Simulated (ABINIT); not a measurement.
Two runs on SiO2 (P3_221).

It takes space group P3_221 (No. 154, trigonal). Conventional cell: a = 4.916 Å, b = 4.916 Å, c = 5.408 Å, α = 90.00°, β = 90.00°, γ = 120.00°. Si has 4 O at 1.61 Å nearest. Nearest to O lie 2 Si at 1.61 Å. Farther neighbours and most contacts between anions are not listed.

```
Si O
1.0
     4.91636    0.00000    0.00000
    -2.45818    4.25769    0.00000
     0.00000    0.00000    5.40840
Si O
3 6
Direct
  0.46973 0.00000 0.66667
  0.00000 0.46973 0.33333
  0.53027 0.53027 0.00000
  0.41354 0.26758 0.78558
  0.73242 0.14596 0.45225
  0.85404 0.58646 0.11891
  0.26758 0.41354 0.21442
  0.14596 0.73242 0.54775
  0.58646 0.85404 0.88109
```

The cell and positions come from the Crystallography Open Database and are kept as given unless a step says otherwise.

The first (ABINIT, G0W0 on PBE, norm-conserving files, 3×3×2 mesh, 216 bands, screening to 155.1 eV, Godby-Needs plasmon pole) moved the gap on the mesh from 6.03 eV to 8.61 eV.

Q: What gap does the second give (ABINIT, evGW on PBE, norm-conserving files, 3×3×2 mesh, 216 bands, screening to 155.1 eV, Godby-Needs plasmon pole, carried to self-consistency)?

9.61 eV, that is +1.00 eV from the first. Updating W too weakens the screening and widens the gap further.

The 3×3×2 mesh is coarse for this cell, which bears on the long-range parts of exchange and screening.

In the updated screening the q = 0 part is built from Kohn-Sham bands under a rigid shift, the other q from the quasiparticle levels.

Wall times in the study that this comes from, which may hold more runs than are used here (ABINIT, PBE, SiO2, 9 atoms, cutoff 36 Ha), all on 4 MPI ranks of Arm Neoverse V1, shared host:

| run | k-mesh | bands | screening cutoff | frequencies | runs | wall time |
| --- | --- | --- | --- | --- | --- | --- |
| SCF | 6×6×4 | – | – | – | 1 | 76 s |
| states at fixed density | 3×3×2 | 236 | – | – | 1 | 3.1 min |
| screening | 3×3×2 | 216 | 5.7 Ha | plasmon pole | 1 | 2.7 min |
| G0W0 self-energy | 3×3×2 | 216 | 5.7 Ha | plasmon pole | 1 | 69 s |
| screening, one cycle | 3×3×2 | 216 | 5.7 Ha | plasmon pole | 6 | 69 to 97 s each |
| evGW self-energy, one cycle | 3×3×2 | 216 | 5.7 Ha | plasmon pole | 3 | 15 min each |

Each time is that of one step. Some steps read the files of earlier runs, which need not all be listed here.

[Paths, hosts, dates, memory and timing lines, banners, echoed tables and standing remarks are left out of the program output.]

[Logs are printed without paths, hosts, clocks, repeated set-up lines and the standing remarks that a program may print on its own settings, such as how far it seeks lower states.]

[Runs of the session that timed out or met a known fault of the program may be left out.]

[Hosts, paths, dates, database ids (printed as entryN), source tags and the programs' standing remarks are cut or masked in the printed files.]

[G0W0 gaps are taken among the corrected bands and points alone; a level outside them can change the order at an edge.]

[Where the unnamed code stands beside ABINIT at settings called matched, ABINIT's density can come from a denser mesh and the files from another edition; pairs whose starting gaps differed by over 0.03 eV were left out, so agreement reads better than it is.]
